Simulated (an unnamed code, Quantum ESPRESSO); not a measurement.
**KBr (Pm-3m): phonons by linear response**

Aim: the phonon dispersion of KBr (Pm-3m), checked by a second program.

Method: DFT LDA, scalar-relativistic, plane waves, JTH PAW pseudopotentials, in Quantum ESPRESSO 7.5.

## 1. The starting structure

The structure is cubic, space group Pm-3m (No. 221). The conventional cell has a = 4.043 Å, b = 4.043 Å, c = 4.043 Å, α = 90.00°, β = 90.00°, γ = 90.00°. K has 8 Br at 3.50 Å nearest. Nearest to Br lie 8 K at 3.50 Å. Farther neighbours and most contacts between anions are not listed.

## 2. A first look

A cheap run with smearing and empty bands tells whether the crystal has a gap, which decides between fixed occupations and smearing later on.

probe.in reads:

```
&CONTROL
  calculation = 'scf'
  prefix      = 'x'
  outdir      = './tmp'
  pseudo_dir  = './pseudo'
  tprnfor     = .true.
  tstress     = .true.
  verbosity   = 'high'
/
&SYSTEM
  ibrav       = 0
  nat         = 2
  ntyp        = 2
  ecutwfc     = 40.0
  ecutrho     = 200.0
  occupations = 'smearing'
  smearing    = 'gaussian'
  degauss     = 0.01
/
&ELECTRONS
  conv_thr         = 1.0d-07
  mixing_beta      = 0.7
  electron_maxstep = 100
/
ATOMIC_SPECIES
 K      39.0983  K.upf
 Br     79.9040  Br.upf
CELL_PARAMETERS angstrom
     4.043499000    0.000000000    0.000000000
     0.000000000    4.043499000    0.000000000
     0.000000000    0.000000000    4.043499000
ATOMIC_POSITIONS crystal
 K      0.000000000   0.000000000   0.000000000
 Br     0.500000000   0.500000000   0.500000000
K_POINTS automatic
 4 4 4 0 0 0
```

Launch:

```sh
$ OMP_NUM_THREADS=1 mpirun -n 2 pw.x -nk 2 -in probe.in > probe.out
```

Log:

```text
[banners, grids, parts of the stress and lines that vanish by symmetry left out]
Program PWSCF v.7.5
     file K.upf: wavefunction(s)  3S 4S 3P 4P 0D renormalized
     file Br.upf: wavefunction(s)  4S 0S 4P 0P renormalized
[...]
kinetic-energy cutoff     =      40.0000  Ry
     charge density cutoff     =     200.0000  Ry
     scf convergence threshold =      1.0E-07
[...]
Exchange-correlation= SLA PW NOGX NOGC
                           (   1   4   0   0   0   0   0)
[...]
48 Sym. Ops., with inversion, found
[...]
(     0          1          0      )
                  (     0          0          1      )
[...]
(  0.0000000  1.0000000  0.0000000 )
                  (  0.0000000  0.0000000  1.0000000 )
[...]
(     0         -1          0      )
[...]
(  0.0000000 -1.0000000  0.0000000 )
[...]
(     0          0          1      )
                  (     1          0          0      )
[...]
( -1.0000000  0.0000000  0.0000000 )
                  (  0.0000000  1.0000000  0.0000000 )
[...]
number of k points=    10  Gaussian smearing, width (Ry)=  0.0100
[...]
End of self-consistent calculation
[...]
the Fermi energy is     2.9208 ev
!    total energy              =    -307.80994809 Ry
[...]
convergence has been achieved in   7 iterations
[...]
atom    1 type  1   force =     0.00000000    0.00000000    0.00000000
     atom    2 type  2   force =     0.00000000    0.00000000    0.00000000
[...]
Total force =     0.000000     Total SCF correction =     0.000000
[...]
total   stress  (Ry/bohr**3)                   (kbar)     P=      -25.62
[...]
XML data file, charge density, pseudopotentials, collected wavefunctions

   JOB DONE.
```

Run time: 4.1 s. Hardware: 2 MPI ranks of Intel Xeon Platinum 8488C (Sapphire Rapids), shared host; 6.9 s of CPU time.

Read from the output:

- volume per atom: 33.06 Å³
- pressure: -2.562 GPa
- gap on the k-mesh: 3.464 eV

A gap of 3.5 eV opens on this mesh, so the crystal is taken as an insulator; the start stands at -2.6 GPa.

## 3. Relaxing the cell and atoms

The harmonic expansion starts where the forces on the atoms vanish, and stress shifts the frequencies, so cell and atoms are relaxed with tight thresholds.

relax.in reads:

```
&CONTROL
  calculation   = 'vc-relax'
  prefix        = 'x'
  outdir        = './tmp'
  pseudo_dir    = './pseudo'
  tprnfor       = .true.
  tstress       = .true.
  forc_conv_thr = 2.0d-05
  etot_conv_thr = 1.0d-07
  nstep         = 40
/
&SYSTEM
  ibrav       = 0
  nat         = 2
  ntyp        = 2
  ecutwfc     = 40.0
  ecutrho     = 200.0
  occupations = 'fixed'
  nbnd        = 10
/
&ELECTRONS
  conv_thr         = 1.0d-11
  mixing_beta      = 0.7
  electron_maxstep = 100
/
&IONS
/
&CELL
  press_conv_thr = 0.1
/
ATOMIC_SPECIES
 K      39.0983  K.upf
 Br     79.9040  Br.upf
CELL_PARAMETERS angstrom
     4.043499000    0.000000000    0.000000000
     0.000000000    4.043499000    0.000000000
     0.000000000    0.000000000    4.043499000
ATOMIC_POSITIONS crystal
 K      0.000000000   0.000000000   0.000000000
 Br     0.500000000   0.500000000   0.500000000
K_POINTS automatic
 6 6 6 0 0 0
```

Launch:

```sh
$ OMP_NUM_THREADS=1 mpirun -n 2 pw.x -nk 2 -in relax.in > relax.out
```

Log:

```text
[banners, grids, parts of the stress and lines that vanish by symmetry left out]
[banner, memory and clock lines left out]
Program PWSCF v.7.5

[...]
kinetic-energy cutoff     =      40.0000  Ry
     charge density cutoff     =     200.0000  Ry
     scf convergence threshold =      1.0E-11
[...]
energy convergence thresh.=      1.0E-07
     force convergence thresh. =      2.0E-05
     press convergence thresh. =      1.0E-01
     Exchange-correlation= SLA PW NOGX NOGC
                           (   1   4   0   0   0   0   0)
[...]
48 Sym. Ops., with inversion, found
[...]
number of k points=    20
[...]
End of self-consistent calculation
[...]
highest occupied, lowest unoccupied level (ev):     2.0195    5.4879
!    total energy              =    -307.81030547 Ry
[...]
convergence has been achieved in  16 iterations
[...]
atom    1 type  1   force =     0.00000000    0.00000000    0.00000000
     atom    2 type  2   force =     0.00000000    0.00000000    0.00000000
     Total force =     0.000000     Total SCF correction =     0.000000
[...]
total   stress  (Ry/bohr**3)                   (kbar)     P=      -25.99
[...]
number of bfgs steps    =   0
[...]
CELL_PARAMETERS (angstrom)
[...]
ATOMIC_POSITIONS (crystal)
K                0.0000000000        0.0000000000        0.0000000000
Br               0.5000000000        0.5000000000        0.5000000000
[...]
New effective cutoffs (rho, wfc):  200.56   40.34
[...]
End of self-consistent calculation
[...]
highest occupied, lowest unoccupied level (ev):     2.1256    5.6325
!    total energy              =    -307.81131890 Ry
[...]
convergence has been achieved in  11 iterations
[...]
atom    1 type  1   force =     0.00000000    0.00000000    0.00000000
     atom    2 type  2   force =     0.00000000    0.00000000    0.00000000
     Total force =     0.000000     Total SCF correction =     0.000000
[...]
total   stress  (Ry/bohr**3)                   (kbar)     P=      -24.64
[...]
number of bfgs steps    =   1
[...]
WARNING: bfgs curvature condition failed, Theta= 0.851
[...]
CELL_PARAMETERS (angstrom)
[...]
ATOMIC_POSITIONS (crystal)
K                0.0000000000        0.0000000000        0.0000000000
Br               0.5000000000        0.5000000000        0.5000000000
[...]
New effective cutoffs (rho, wfc):  203.25   40.89
[...]
End of self-consistent calculation
[...]
highest occupied, lowest unoccupied level (ev):     2.2892    5.8561
!    total energy              =    -307.81271618 Ry
[...]
convergence has been achieved in  12 iterations
[...]
atom    1 type  1   force =     0.00000000    0.00000000    0.00000000
     atom    2 type  2   force =     0.00000000    0.00000000    0.00000000
     Total force =     0.000000     Total SCF correction =     0.000000
[...]
total   stress  (Ry/bohr**3)                   (kbar)     P=      -22.38
[...]
number of bfgs steps    =   2
[...]
CELL_PARAMETERS (angstrom)
[...]
ATOMIC_POSITIONS (crystal)
[...]
New effective cutoffs (rho, wfc):  207.40   41.72
[...]
End of self-consistent calculation
[...]
convergence has been achieved in  17 iterations
[...]
atom    1 type  1   force =     0.00000000    0.00000000    0.00000000
     atom    2 type  2   force =     0.00000000    0.00000000    0.00000000
     Total force =     0.000000     Total SCF correction =     0.000000
[...]
total   stress  (Ry/bohr**3)                   (kbar)     P=        2.88
[...]
number of bfgs steps    =   5
[...]
New effective cutoffs (rho, wfc):  221.08   44.47
[...]
highest occupied, lowest unoccupied level (ev):     3.4194    7.4251
!    total energy              =    -307.81717483 Ry
[...]
convergence has been achieved in  14 iterations
[...]
atom    1 type  1   force =     0.00000000    0.00000000    0.00000000
     atom    2 type  2   force =     0.00000000    0.00000000    0.00000000
     Total force =     0.000000     Total SCF correction =     0.000000
[...]
total   stress  (Ry/bohr**3)                   (kbar)     P=       -0.30
[...]
number of bfgs steps    =   6
[...]
New effective cutoffs (rho, wfc):  221.26   44.51
[...]
highest occupied, lowest unoccupied level (ev):     3.4310    7.4414
!    total energy              =    -307.81717530 Ry
[...]
convergence has been achieved in  12 iterations
[...]
atom    1 type  1   force =     0.00000000    0.00000000    0.00000000
     atom    2 type  2   force =     0.00000000    0.00000000    0.00000000
     Total force =     0.000000     Total SCF correction =     0.000000
[...]
total   stress  (Ry/bohr**3)                   (kbar)     P=       -0.01
[...]
number of bfgs steps    =   7
[...]
small trust_radius: resetting bfgs history
[...]
CELL_PARAMETERS (angstrom)
[...]
ATOMIC_POSITIONS (crystal)
[...]
New effective cutoffs (rho, wfc):  221.26   44.51
[...]
End of self-consistent calculation
[...]
highest occupied, lowest unoccupied level (ev):     3.4310    7.4415
!    total energy              =    -307.81717530 Ry
[...]
convergence has been achieved in   4 iterations
[...]
atom    1 type  1   force =     0.00000000    0.00000000    0.00000000
     atom    2 type  2   force =     0.00000000    0.00000000    0.00000000
     Total force =     0.000000     Total SCF correction =     0.000000
[...]
total   stress  (Ry/bohr**3)                   (kbar)     P=       -0.01
[...]
bfgs converged in   9 scf cycles and   8 bfgs steps
[...]
End of BFGS Geometry Optimization
     Final enthalpy           =    -307.8171753022 Ry
     File ./tmp/x.bfgs deleted, as requested
[...]
CELL_PARAMETERS (angstrom)
[...]
ATOMIC_POSITIONS (crystal)
K                0.0000000000        0.0000000000        0.0000000000
Br               0.5000000000        0.5000000000        0.5000000000
[...]
Final scf calculation at the relaxed structure.
[...]
kinetic-energy cutoff     =      40.0000  Ry
     charge density cutoff     =     200.0000  Ry
     scf convergence threshold =      1.0E-13
[...]
press convergence thresh. =      1.0E-01
     Exchange-correlation= SLA PW NOGX NOGC
                           (   1   4   0   0   0   0   0)
[...]
48 Sym. Ops., with inversion, found
[...]
number of k points=    20
[...]
c_bands:  1 eigenvalues not converged
     c_bands:  1 eigenvalues not converged
[...]
End of self-consistent calculation
[...]
highest occupied, lowest unoccupied level (ev):     3.4311    7.4414
!    total energy              =    -307.81711732 Ry
[...]
convergence has been achieved in  19 iterations
[...]
atom    1 type  1   force =     0.00000000    0.00000000    0.00000000
     atom    2 type  2   force =     0.00000000    0.00000000    0.00000000
     Total force =     0.000000     Total SCF correction =     0.000000
[...]
total   stress  (Ry/bohr**3)                   (kbar)     P=        0.10
[...]
XML data file, charge density, pseudopotentials, collected wavefunctions
```

Elapsed: 34 s, on 2 MPI ranks; 67 s of CPU time.

The steps of the relaxation:

```tsv
step	energy less that of the first step (eV)	largest force (eV/Å)	pressure (GPa)	volume (Å³)
1	0.0000	0.0000	-2.60	66.11
2	-0.0138	0.0000	-2.46	65.24
3	-0.0328	0.0000	-2.24	63.94
4	-0.0572	0.0000	-1.84	62.04
5	-0.0830	0.0000	-1.08	59.25
6	-0.0929	0.0000	0.29	55.65
7	-0.0935	0.0000	-0.03	56.37
8	-0.0935	0.0000	0.00	56.30
9	-0.0935	0.0000	0.00	56.30
10	-0.0927	0.0000	0.01	56.30
```

```tsv
conventional cell, symmetrised	before	after	change
a (Å)	4.043	3.833	-5.2 %
b (Å)	4.043	3.833	-5.2 %
c (Å)	4.043	3.833	-5.2 %
volume (Å³/atom)	33.06	28.15	-14.8 %
```

The relaxed structure:

```
K Br
1.0
     3.83270    0.00000    0.00000
     0.00000    3.83270    0.00000
     0.00000    0.00000    3.83270
K Br
1 1
Cartesian
  0.0000 0.0000 0.0000
  1.9163 1.9163 1.9163
```

The last row of the table of steps is pw.x's closing run on a basis chosen anew for the final cell, so its energy can jump.

Numbers from this step:

| Quantity | Value |
| --- | --- |
| volume per atom | 28.15 Å³ |
| pressure | 0.01 GPa |
| gap on the k-mesh | 4.010 eV |

The volume changes by -14.8 % from the cell with which this run began.

## 4. Self-consistent run for the response

Perturbation theory inherits every error of the wavefunctions, so the threshold is set near the limit of the arithmetic. With a gap, occupations are fixed, which also allows the response to an electric field.

scf.in reads:

```
&CONTROL
  calculation = 'scf'
  prefix      = 'x'
  outdir      = './tmp'
  pseudo_dir  = './pseudo'
  tprnfor     = .true.
  tstress     = .true.
/
&SYSTEM
  ibrav       = 0
  nat         = 2
  ntyp        = 2
  ecutwfc     = 40.0
  ecutrho     = 200.0
  occupations = 'fixed'
  nbnd        = 10
/
&ELECTRONS
  conv_thr         = 1.0d-12
  mixing_beta      = 0.7
  electron_maxstep = 100
/
ATOMIC_SPECIES
 K      39.0983  K.upf
 Br     79.9040  Br.upf
CELL_PARAMETERS angstrom
     3.832695649    0.000000000    0.000000000
     0.000000000    3.832695649    0.000000000
     0.000000000    0.000000000    3.832695649
ATOMIC_POSITIONS crystal
 K      0.000000000   0.000000000   0.000000000
 Br     0.500000000   0.500000000   0.500000000
K_POINTS automatic
 6 6 6 0 0 0
```

Launch:

```sh
$ OMP_NUM_THREADS=1 mpirun -n 2 pw.x -nk 2 -in scf.in > scf.out
```

Log:

```text
[banners, grids, parts of the stress and lines that vanish by symmetry left out]
[banner, memory and clock lines left out]
Program PWSCF v.7.5

[...]
kinetic-energy cutoff     =      40.0000  Ry
     charge density cutoff     =     200.0000  Ry
     scf convergence threshold =      1.0E-12
[...]
Exchange-correlation= SLA PW NOGX NOGC
                           (   1   4   0   0   0   0   0)
[...]
48 Sym. Ops., with inversion, found
[...]
number of k points=    20
[...]
End of self-consistent calculation
[...]
highest occupied, lowest unoccupied level (ev):     3.4311    7.4414
!    total energy              =    -307.81711732 Ry
[...]
convergence has been achieved in  20 iterations
[...]
atom    1 type  1   force =     0.00000000    0.00000000    0.00000000
     atom    2 type  2   force =     0.00000000    0.00000000    0.00000000
     Total force =     0.000000     Total SCF correction =     0.000000
[...]
total   stress  (Ry/bohr**3)                   (kbar)     P=        0.10
[...]
XML data file, charge density, pseudopotentials, collected wavefunctions
```

It took 6.9 s on 2 MPI ranks; 11 s of CPU time.

The cell stands at 0.01 GPa, close enough for phonons.

(Continued in part 2 of 4.)

[Host names and launcher messages were left out of these logs when they were recorded.]

[Logs are printed without paths, hosts, clocks, repeated set-up lines and the standing remarks that a program may print on its own settings, such as how far it seeks lower states.]

[Hosts, paths, dates, database ids (printed as entryN), source tags and the programs' standing remarks are cut or masked in the printed files.]
